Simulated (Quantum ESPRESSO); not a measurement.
Entries from a set of simulations; values are calculated unless marked as measured.

### SnAs (Fm-3m): zone-centre phonons

Symmetry: Fm-3m, No. 225, cubic system. Conventional cell: a = 5.672 Å, b = 5.672 Å, c = 5.672 Å, α = 90.00°, β = 90.00°, γ = 90.00°. Sn has 6 As at 2.84 Å nearest. Nearest to As lie 6 Sn at 2.84 Å. Farther neighbours are not listed.

```
CELL_PARAMETERS angstrom
0.00000 2.83618 2.83618
2.83618 0.00000 2.83618
2.83618 2.83618 0.00000
ATOMIC_POSITIONS crystal
Sn 0.00000 0.00000 0.00000
As 0.50000 0.50000 0.50000
```

```yaml
method: DFT LDA, scalar-relativistic, plane waves, GBRV ultrasoft pseudopotentials
program: Quantum ESPRESSO 7.5
settings_of_one_run: cutoff 40 Ry, 10×10×10 k-mesh, Marzari-Vanderbilt occupations, smearing width 0.02 Ry, response threshold 1.00e-18, q point (0, 0, 0)
notes: The database entry behind the starting cell differs from later determinations by our own check (an axis about 0.7 % short against later determinations). These are harmonic frequencies at zero temperature: anharmonic shifts and linewidths and thermal expansion are left out. In a metal the frequencies hang on the k mesh and the smearing, most of all near Kohn anomalies. The runs are without spin polarisation, although the cell has an odd electron count or an open d or f shell, so a magnetic state was not tested.
space_group_after_relaxation: Fm-3m
volume_per_atom: 22.8 Å³
highest_optical_zone_centre_mode_no_lo_to_term: 90.5 cm⁻¹
imaginary_optical_modes_at_the_zone_centre_no_q_mesh_in_this_session: none
```

At the LDA level the optical modes of SnAs (Fm-3m) at the zone centre lie at 90 cm⁻¹. Left out of this account: PBE with GBRV ultrasoft, since it is gradient-corrected and no frozen-mode check or second program bears its response out. What is said of the levels holds for those shown.

Wall times in the study that this comes from, which may hold more runs than are used here (LDA, SnAs, 2 atoms, cutoff 40 Ry), on shared hosts:

| program | run | k-mesh | hardware | wall time |
| --- | --- | --- | --- | --- |
| Quantum ESPRESSO's pw.x | SCF | 6×6×6 | 4 MPI ranks of Arm Neoverse V2 | 2.6 s |
| Quantum ESPRESSO's pw.x | cell relaxation | 10×10×10 | 4 MPI ranks of Arm Neoverse V2 | 20 s |
| Quantum ESPRESSO's pw.x | SCF | 10×10×10 | 4 MPI ranks of Arm Neoverse V2 | 5.9 s |
| Quantum ESPRESSO's ph.x | phonons by linear response | 10×10×10 | 4 MPI ranks of Arm Neoverse V2 | 57 s |
| Quantum ESPRESSO's dynmat.x | zone-centre modes, IR and Raman | 10×10×10 | 1 thread of Arm Neoverse V2 | 0.47 s |

Each time is that of one step. Some steps read the files of earlier runs, which need not all be listed here.

[Host names and launcher messages were left out of these logs when they were recorded.]

[Logs are printed without paths, hosts, clocks, repeated set-up lines and the standing remarks that a program may print on its own settings, such as how far it seeks lower states.]

[Hosts, paths, dates, database ids (printed as entryN), source tags and the programs' standing remarks are cut or masked in the printed files.]
